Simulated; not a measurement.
# ZnO (zincite): band edges against volume, part 2 of 3

How do the gap and the masses of ZnO (zincite) follow its volume? The cell was relaxed beforehand at this level; its volume lies 0.8 % under that of the starting entry.

DFT r2SCAN, scalar-relativistic, plane waves, PAW; PAW set soft_1.

So far, gap on the ground-state mesh (eV): step 2 (tight relaxation) 1.23; step 4 (band edges, V/V0 = 1) 1.23; step 6 (band edges, V/V0 = 0.98) 1.26; step 8 (band edges, V/V0 = 1.02) 1.21.

## Step 10: Band edges, V/V0 = 0.96

The input, input.yaml:

```yaml
crystal:
  lattice:
    - [3.1920268198, 0.0, 0.0]
    - [-1.5960134099, 2.7643763155, 0.0]
    - [0.0, 0.0, 5.1386303175]
  atoms:
    - { symbol: Zn, position: [0.3333333333, 0.6666666667, 0.4996121308] }
    - { symbol: Zn, position: [0.6666666667, 0.3333333333, -0.0003878692] }
    - { symbol: O, position: [0.6666666667, 0.3333333333, 0.3793978692] }
    - { symbol: O, position: [0.3333333333, 0.6666666667, 0.8793978692] }
kpoints:
  mp_grid: { grid: [9, 9, 4] }
hamiltonian:
  xc: r2scan
  pseudopotentials: { kind: paw, paw: { folder: soft_1 } }
scf:
  occupations: { method: gaussian, width: 0.01 }
  n_extra_bands: 10
output:
  eigenvalues: true
  eigenstates:
    kpoints:
      - [0.0, 0.0, 0.0]
      - [0.004064215, -0.002032107, 0.0]
      - [0.0, 0.003519713, 0.0]
      - [0.0, 0.0, 0.006542707]
      - [0.002873834, 0.001051896, 0.0]
      - [0.002873834, -0.00392573, 0.0]
      - [0.002873834, -0.001436917, 0.004626393]
      - [0.002873834, -0.001436917, -0.004626393]
      [... 98 more points cut here ...]
basis:
  ecutwfc: 600.0
checkpoint:
  read: start.run
  write: ck
  compress: false
  write_wavefunctions: false
  write_every: 100000
```

Run with:

```sh
> dft run input.yaml --threads 4 --pin off --max-ram 9216MiB --backend cpu --events-out ev --progress --plain --runs-dir out
```

Numbers of over 12 decimals in the logs are rounded to 6 here.

The program printed:

```text
[...]
Crystal: 4 atoms, lattice volume = 45.343 Å³
Basis set: ecut = 600 eV, 1509 PW (Γ), exchange–correlation on 108×108×180 points (64 copies of the dense FFT grid, shifted against one another)
Bands: 28, of which v1, the nominal top of the filled ones, is band 18 counted from 1 (17 counted from 0)
Symmetry: 12 space group operations
[...]
k-points: 36 of 324 (time reversal used)
[...]
--- Band table (eV; the first three rows and the last of 36) ---
  k-point 0: bands = [... 14 lower, 6.6874, 7.4399, 7.5524, 7.5524, 8.8464, 13.5891, 16.5327, 21.5327, ... 6 higher]
  k-point 1: bands = [... 14 lower, 6.8164, 6.8164, 7.4285, 7.4285, 9.9441, 12.9871, 17.0726, 20.9035, ... 6 higher]
  k-point 2: bands = [... 14 lower, 7.1250, 7.1250, 7.1250, 7.1250, 11.5885, 11.5885, 18.5674, 18.5674, ... 6 higher]
  k-point 35: bands = [... 14 lower, 4.6838, 4.6838, 6.1795, 6.1795, 16.1555, 16.1555, 16.4743, 16.4743, ... 6 higher]
[key lines of the parts left out:]
SCF converged after 3 iterations
Free energy (F): -7789.836654 eV
Fermi energy:    8.199429 eV
```

The job ended after 16 s (4 threads of Intel Xeon at 2.50GHz (Skylake/Cascade Lake), shared host; peak memory 0.55 GiB).

Principal masses from central differences at 0.008 and 0.03 1/Å; none where several bands meet, where no mass tensor could be fitted or where the gap at the point is too small for a parabola. Band extrema:

```
      band  point  k1  k2  k3  valleys in the zone  degeneracy  E - E_VBM (eV)  direct gap there (eV)  m1 (m_e)  m2 (m_e)  m3 (m_e)  DOS mass of one valley (m_e)  conductivity mass (m_e)  non-parabolicity (1/eV)
conduction      Γ   0   0   0                    1           1           1.294                  1.294     0.197     0.198     0.198                         0.198                    0.198                        -
   valence      Γ   0   0   0                    1           2               0                  1.294         -         -         -                             -                        -                        -
```

The gap is 1.294 eV, +59 meV against the first member of the series.

## Step 11: Cell, V/V0 = 1.04

The cell differs from the one that the last finished run ended in (a 3.192 → 3.278 Å, b 3.192 → 3.278 Å, c 5.139 → 5.279 Å).

The input, input.yaml:

```yaml
crystal:
  lattice:
    - [3.2777826886, 0.0, 0.0]
    - [-1.6388913443, 2.8386430764, 0.0]
    - [0.0, 0.0, 5.2793715789]
  atoms:
    - { symbol: Zn, position: [0.3333333333, 0.6666666667, 0.4996591124] }
    - { symbol: Zn, position: [0.6666666667, 0.3333333333, -0.0003408876] }
    - { symbol: O, position: [0.6666666667, 0.3333333333, 0.3793508876] }
    - { symbol: O, position: [0.3333333333, 0.6666666667, 0.8793508876] }
kpoints:
  mp_grid: { grid: [9, 9, 4] }
hamiltonian:
  xc: r2scan
  pseudopotentials: { kind: paw, paw: { folder: soft_1 } }
scf:
  occupations: { method: gaussian, width: 0.02 }
output:
  forces: true
  stress: true
  eigenvalues: true
basis:
  ecutwfc: 600.0
relax:
  adjacent_minimum: "off"
  f_tol: 0.001
  max_steps: 60
  cell: { stress_tol: 0.02, fix: [volume] }
```

The program printed:

```text
[...]
Crystal: 4 atoms, lattice volume = 49.122 Å³
Basis set: ecut = 600 eV, 1653 PW (Γ), exchange–correlation on 108×108×180 points (64 copies of the dense FFT grid, shifted against one another)
Bands: 22, of which v1, the nominal top of the filled ones, is band 18 counted from 1 (17 counted from 0)
Symmetry: 12 space group operations
[...]
--- Relaxed structure (3 steps of the walk, 3 accepted, 1 SCFs on fresh bases) ---
[...]
cell:  # Å, volume = 49.1217 Å³
    - [3.277175, 0, 0]
    - [-1.638588, 2.838117, 0]
    - [0, 0, 5.281328]
  atoms:
    - { symbol: Zn, position: [0.333333, 0.666667, 0.499710] }
    - { symbol: Zn, position: [0.666667, 0.333333, -0.000289951] }
    - { symbol: O, position: [0.666667, 0.333333, 0.379300] }
    - { symbol: O, position: [0.333333, 0.666667, 0.879300] }
[key lines of the parts left out:]
SCF converged after 6 iterations
Free energy (F): -7789.841764 eV
Fermi energy:    6.926062 eV
P = ⅓ Tr σ = -5.3756 GPa (-53.756 kbar)
```

It took 24 s on 4 threads; peak memory 0.51 GiB; 84 s of CPU time.

The pressure is -5.38 GPa.

## Step 12: Band edges, V/V0 = 1.04

The input, input.yaml:

```yaml
crystal:
  lattice:
    - [3.2771753751, 0.0, 0.0]
    - [-1.6385876876, 2.8381171275, 0.0]
    - [0.0, 0.0, 5.2813284656]
  atoms:
    - { symbol: Zn, position: [0.3333333333, 0.6666666667, 0.4997100495] }
    - { symbol: Zn, position: [0.6666666667, 0.3333333333, -0.0002899505] }
    - { symbol: O, position: [0.6666666667, 0.3333333333, 0.3792999505] }
    - { symbol: O, position: [0.3333333333, 0.6666666667, 0.8792999505] }
kpoints:
  mp_grid: { grid: [9, 9, 4] }
hamiltonian:
  xc: r2scan
  pseudopotentials: { kind: paw, paw: { folder: soft_1 } }
scf:
  occupations: { method: gaussian, width: 0.01 }
  n_extra_bands: 10
output:
  eigenvalues: true
  eigenstates:
    kpoints:
      - [0.0, 0.0, 0.0]
      - [0.004172629, -0.002086315, 0.0]
      - [0.0, 0.003613603, 0.0]
      - [0.0, 0.0, 0.006724396]
      - [0.002950494, 0.001079956, 0.0]
      - [0.002950494, -0.00403045, 0.0]
      - [0.002950494, -0.001475247, 0.004754866]
      - [0.002950494, -0.001475247, -0.004754866]
      [... 98 more points cut here ...]
basis:
  ecutwfc: 600.0
checkpoint:
  read: start.run
  write: ck
  compress: false
  write_wavefunctions: false
  write_every: 100000
```

The program printed:

```text
[...]
Crystal: 4 atoms, lattice volume = 49.122 Å³
Basis set: ecut = 600 eV, 1653 PW (Γ), exchange–correlation on 108×108×180 points (64 copies of the dense FFT grid, shifted against one another)
Bands: 28, of which v1, the nominal top of the filled ones, is band 18 counted from 1 (17 counted from 0)
Symmetry: 12 space group operations
[...]
k-points: 36 of 324 (time reversal used)
[...]
--- Band table (eV; the first three rows and the last of 36) ---
  k-point 0: bands = [... 14 lower, 5.5697, 6.2546, 6.3382, 6.3382, 7.5137, 12.0705, 15.0224, 19.9062, ... 6 higher]
  k-point 1: bands = [... 14 lower, 5.6847, 5.6847, 6.2284, 6.2284, 8.5975, 11.5045, 15.5448, 19.2687, ... 6 higher]
  k-point 2: bands = [... 14 lower, 5.9592, 5.9592, 5.9592, 5.9592, 10.1747, 10.1747, 17.0043, 17.0043, ... 6 higher]
  k-point 35: bands = [... 14 lower, 3.7166, 3.7166, 5.1262, 5.1262, 14.7992, 14.7992, 14.8604, 14.8604, ... 6 higher]
[key lines of the parts left out:]
SCF converged after 3 iterations
Free energy (F): -7789.841764 eV
Fermi energy:    6.925982 eV
```

Wall time 14 s (4 threads); peak memory 0.52 GiB.

Principal masses from central differences at 0.008 and 0.03 1/Å; none where several bands meet, where no mass tensor could be fitted or where the gap at the point is too small for a parabola. Band extrema:

```csv
band,point,k1,k2,k3,valleys in the zone,degeneracy,E - E_VBM (eV),direct gap there (eV),m1 (m_e),m2 (m_e),m3 (m_e),DOS mass of one valley (m_e),conductivity mass (m_e),non-parabolicity (1/eV)
conduction,Γ,0,0,0,1,1,1.176,1.176,0.18,0.182,0.182,0.181,0.181,-
valence,Γ,0,0,0,1,2,0,1.176,-,-,-,-,-,-
```

The gap is 1.176 eV, -59 meV against the first member of the series.

## Step 13: Cell, V/V0 = 0.94

The cell differs from the one that the last finished run ended in (a 3.277 → 3.169 Å, b 3.277 → 3.169 Å, c 5.281 → 5.104 Å).

The input, input.yaml:

```yaml
crystal:
  lattice:
    - [3.1691660532, 0.0, 0.0]
    - [-1.5845830266, 2.7445783109, 0.0]
    - [0.0, 0.0, 5.1044278343]
  atoms:
    - { symbol: Zn, position: [0.3333333333, 0.6666666667, 0.4996591124] }
    - { symbol: Zn, position: [0.6666666667, 0.3333333333, -0.0003408876] }
    - { symbol: O, position: [0.6666666667, 0.3333333333, 0.3793508876] }
    - { symbol: O, position: [0.3333333333, 0.6666666667, 0.8793508876] }
kpoints:
  mp_grid: { grid: [9, 9, 4] }
hamiltonian:
  xc: r2scan
  pseudopotentials: { kind: paw, paw: { folder: soft_1 } }
scf:
  occupations: { method: gaussian, width: 0.02 }
output:
  forces: true
  stress: true
  eigenvalues: true
basis:
  ecutwfc: 600.0
relax:
  adjacent_minimum: "off"
  f_tol: 0.001
  max_steps: 60
  cell: { stress_tol: 0.02, fix: [volume] }
```

The program printed:

```text
[...]
Crystal: 4 atoms, lattice volume = 44.398 Å³
Basis set: ecut = 600 eV, 1473 PW (Γ), exchange–correlation on 108×108×180 points (64 copies of the dense FFT grid, shifted against one another)
Bands: 22, of which v1, the nominal top of the filled ones, is band 18 counted from 1 (17 counted from 0)
Symmetry: 12 space group operations
[...]
--- Relaxed structure (5 steps of the walk, 4 accepted, 1 SCFs on fresh bases) ---
[...]
cell:  # Å, volume = 44.3984 Å³
    - [3.170129, 0.0, 0]
    - [-1.585065, 2.745412, 0]
    - [0, 0, 5.101326]
  atoms:
    - { symbol: Zn, position: [0.333333, 0.666667, 0.499553] }
    - { symbol: Zn, position: [0.666667, 0.333333, -0.000447297] }
    - { symbol: O, position: [0.666667, 0.333333, 0.379457] }
    - { symbol: O, position: [0.333333, 0.666667, 0.879457] }
[key lines of the parts left out:]
SCF converged after 7 iterations
Free energy (F): -7789.785913 eV
Fermi energy:    8.553644 eV
P = ⅓ Tr σ = 10.6003 GPa (106.003 kbar)
```

It took 39 s on 4 threads; peak memory 0.57 GiB.

The pressure is 10.60 GPa.

## Step 14: Band edges, V/V0 = 0.94

The input, input.yaml:

```yaml
crystal:
  lattice:
    - [3.1701292836, 0.0, 0.0]
    - [-1.5850646418, 2.7454124929, 0.0]
    - [0.0, 0.0, 5.1013263878]
  atoms:
    - { symbol: Zn, position: [0.3333333333, 0.6666666667, 0.4995527029] }
    - { symbol: Zn, position: [0.6666666667, 0.3333333333, -0.0004472971] }
    - { symbol: O, position: [0.6666666667, 0.3333333333, 0.3794572971] }
    - { symbol: O, position: [0.3333333333, 0.6666666667, 0.8794572971] }
kpoints:
  mp_grid: { grid: [9, 9, 4] }
hamiltonian:
  xc: r2scan
  pseudopotentials: { kind: paw, paw: { folder: soft_1 } }
scf:
  occupations: { method: gaussian, width: 0.01 }
  n_extra_bands: 10
output:
  eigenvalues: true
  eigenstates:
    kpoints:
      - [0.0, 0.0, 0.0]
      - [0.004036334, -0.002018167, 0.0]
      - [0.0, 0.003495568, 0.0]
      - [0.0, 0.0, 0.00649521]
      - [0.002854119, 0.00104468, 0.0]
      - [0.002854119, -0.003898799, 0.0]
      - [0.002854119, -0.00142706, 0.004592807]
      - [0.002854119, -0.00142706, -0.004592807]
      [... 98 more points cut here ...]
basis:
  ecutwfc: 600.0
checkpoint:
  read: start.run
  write: ck
  compress: false
  write_wavefunctions: false
  write_every: 100000
```

The program printed:

```text
[...]
Crystal: 4 atoms, lattice volume = 44.398 Å³
Basis set: ecut = 600 eV, 1473 PW (Γ), exchange–correlation on 108×108×180 points (64 copies of the dense FFT grid, shifted against one another)
Bands: 28, of which v1, the nominal top of the filled ones, is band 18 counted from 1 (17 counted from 0)
Symmetry: 12 space group operations
[...]
k-points: 36 of 324 (time reversal used)
[...]
--- Band table (eV; the first three rows and the last of 36) ---
  k-point 0: bands = [... 14 lower, 7.0003, 7.7701, 7.8916, 7.8916, 9.2155, 14.0057, 16.9497, 21.9768, ... 6 higher]
  k-point 1: bands = [... 14 lower, 7.1330, 7.1330, 7.7639, 7.7639, 10.3167, 13.3947, 17.4933, 21.3503, ... 6 higher]
  k-point 2: bands = [... 14 lower, 7.4509, 7.4509, 7.4509, 7.4509, 11.9785, 11.9785, 18.9960, 18.9960, ... 6 higher]
  k-point 35: bands = [... 14 lower, 4.9557, 4.9557, 6.4753, 6.4753, 16.5298, 16.5298, 16.9051, 16.9051, ... 6 higher]
[key lines of the parts left out:]
SCF converged after 3 iterations
Free energy (F): -7789.785913 eV
Fermi energy:    8.553572 eV
```

Elapsed: 16 s, on 4 threads; peak memory 0.54 GiB; 58 s of CPU time.

Principal masses from central differences at 0.008 and 0.03 1/Å; none where several bands meet, where no mass tensor could be fitted or where the gap at the point is too small for a parabola. Band extrema:

```
      band  point  k1  k2  k3  valleys in the zone  degeneracy  E - E_VBM (eV)  direct gap there (eV)  m1 (m_e)  m2 (m_e)  m3 (m_e)  DOS mass of one valley (m_e)  conductivity mass (m_e)  non-parabolicity (1/eV)
conduction      Γ   0   0   0                    1           1           1.324                  1.324     0.202     0.202     0.202                         0.202                    0.202                        -
   valence      Γ   0   0   0                    1           2               0                  1.324         -         -         -                             -                        -                        -
```

The gap is 1.324 eV, +89 meV against the first member of the series.

## Step 15: Cell, V/V0 = 1.06

The cell differs from the one that the last finished run ended in (a 3.170 → 3.299 Å, b 3.170 → 3.299 Å, c 5.101 → 5.313 Å).

The input, input.yaml:

```yaml
crystal:
  lattice:
    - [3.2986608482, 0.0, 0.0]
    - [-1.6493304241, 2.856724093, 0.0]
    - [0.0, 0.0, 5.3129990561]
  atoms:
    - { symbol: Zn, position: [0.3333333333, 0.6666666667, 0.4996591124] }
    - { symbol: Zn, position: [0.6666666667, 0.3333333333, -0.0003408876] }
    - { symbol: O, position: [0.6666666667, 0.3333333333, 0.3793508876] }
    - { symbol: O, position: [0.3333333333, 0.6666666667, 0.8793508876] }
kpoints:
  mp_grid: { grid: [9, 9, 4] }
hamiltonian:
  xc: r2scan
  pseudopotentials: { kind: paw, paw: { folder: soft_1 } }
scf:
  occupations: { method: gaussian, width: 0.02 }
output:
  forces: true
  stress: true
  eigenvalues: true
basis:
  ecutwfc: 600.0
relax:
  adjacent_minimum: "off"
  f_tol: 0.001
  max_steps: 60
  cell: { stress_tol: 0.02, fix: [volume] }
```

The program printed:

```text
[...]
Crystal: 4 atoms, lattice volume = 50.066 Å³
Basis set: ecut = 600 eV, 1701 PW (Γ), exchange–correlation on 108×108×180 points (64 copies of the dense FFT grid, shifted against one another)
Bands: 22, of which v1, the nominal top of the filled ones, is band 18 counted from 1 (17 counted from 0)
Symmetry: 12 space group operations
[...]
--- Relaxed structure (3 steps of the walk, 3 accepted, 1 SCFs on fresh bases) ---
[...]
cell:  # Å, volume = 50.0663 Å³
    - [3.297789, 0, 0]
    - [-1.648894, 2.855969, 0]
    - [0, 0, 5.315810]
  atoms:
    - { symbol: Zn, position: [0.333333, 0.666667, 0.499731] }
    - { symbol: Zn, position: [0.666667, 0.333333, -0.00026932] }
    - { symbol: O, position: [0.666667, 0.333333, 0.379279] }
    - { symbol: O, position: [0.333333, 0.666667, 0.879279] }
[key lines of the parts left out:]
SCF converged after 6 iterations
Free energy (F): -7789.803210 eV
Fermi energy:    6.639546 eV
P = ⅓ Tr σ = -7.6587 GPa (-76.587 kbar)
```

Elapsed: 25 s, on 4 threads; peak memory 0.51 GiB.

The pressure is -7.66 GPa.

## Step 16: Band edges, V/V0 = 1.06

The input, input.yaml:

```yaml
crystal:
  lattice:
    - [3.297788644, 0.0, 0.0]
    - [-1.648894322, 2.855968742, 0.0]
    - [0.0, 0.0, 5.3158098081]
  atoms:
    - { symbol: Zn, position: [0.3333333333, 0.6666666667, 0.4997306796] }
    - { symbol: Zn, position: [0.6666666667, 0.3333333333, -0.0002693204] }
    - { symbol: O, position: [0.6666666667, 0.3333333333, 0.3792793204] }
    - { symbol: O, position: [0.3333333333, 0.6666666667, 0.8792793204] }
kpoints:
  mp_grid: { grid: [9, 9, 4] }
hamiltonian:
  xc: r2scan
  pseudopotentials: { kind: paw, paw: { folder: soft_1 } }
scf:
  occupations: { method: gaussian, width: 0.01 }
  n_extra_bands: 10
output:
  eigenvalues: true
  eigenstates:
    kpoints:
      - [0.0, 0.0, 0.0]
      - [0.004198875, -0.002099437, 0.0]
      - [0.0, 0.003636332, 0.0]
      - [0.0, 0.0, 0.006768299]
      - [0.002969053, 0.001086749, 0.0]
      - [0.002969053, -0.004055802, 0.0]
      - [0.002969053, -0.001484526, 0.00478591]
      - [0.002969053, -0.001484526, -0.00478591]
      [... 98 more points cut here ...]
basis:
  ecutwfc: 600.0
checkpoint:
  read: start.run
  write: ck
  compress: false
  write_wavefunctions: false
  write_every: 100000
```

The program printed:

```text
[...]
Crystal: 4 atoms, lattice volume = 50.066 Å³
Basis set: ecut = 600 eV, 1701 PW (Γ), exchange–correlation on 108×108×180 points (64 copies of the dense FFT grid, shifted against one another)
Bands: 28, of which v1, the nominal top of the filled ones, is band 18 counted from 1 (17 counted from 0)
Symmetry: 12 space group operations
[...]
k-points: 36 of 324 (time reversal used)
[...]
--- Band table (eV; the first three rows and the last of 36) ---
  k-point 0: bands = [... 14 lower, 5.3197, 5.9889, 6.0664, 6.0664, 7.2125, 11.7243, 14.6792, 19.5340, ... 6 higher]
  k-point 1: bands = [... 14 lower, 5.4316, 5.4316, 5.9597, 5.9597, 8.2928, 11.1670, 15.1972, 18.8935, ... 6 higher]
  k-point 2: bands = [... 14 lower, 5.6983, 5.6983, 5.6983, 5.6983, 9.8538, 9.8538, 16.6472, 16.6472, ... 6 higher]
  k-point 35: bands = [... 14 lower, 3.5025, 3.5025, 4.8912, 4.8912, 14.4809, 14.4809, 14.4909, 14.4909, ... 6 higher]
[key lines of the parts left out:]
SCF converged after 3 iterations
Free energy (F): -7789.803210 eV
Fermi energy:    6.639464 eV
```

Wall time 16 s (4 threads); peak memory 0.52 GiB; 59 s of CPU time.

Principal masses from central differences at 0.008 and 0.03 1/Å; none where several bands meet, where no mass tensor could be fitted or where the gap at the point is too small for a parabola. Band extrema:

```
      band  point  k1  k2  k3  valleys in the zone  degeneracy  E - E_VBM (eV)  direct gap there (eV)  m1 (m_e)  m2 (m_e)  m3 (m_e)  DOS mass of one valley (m_e)  conductivity mass (m_e)  non-parabolicity (1/eV)
conduction      Γ   0   0   0                    1           1           1.146                  1.146     0.176     0.178     0.178                         0.177                    0.177                        -
   valence      Γ   0   0   0                    1           2               0                  1.146         -         -         -                             -                        -                        -
```

The gap is 1.146 eV, -88 meV against the first member of the series.

(Continued in part 3 of 3.)

[Launcher and loader lines and one remark on files are left out of these logs.]

[Logs are printed without paths, hosts, clocks, repeated set-up lines and the standing remarks that a program may print on its own settings, such as how far it seeks lower states.]

[Hosts, paths, dates, database ids (printed as entryN), source tags and the programs' standing remarks are cut or masked in the printed files.]
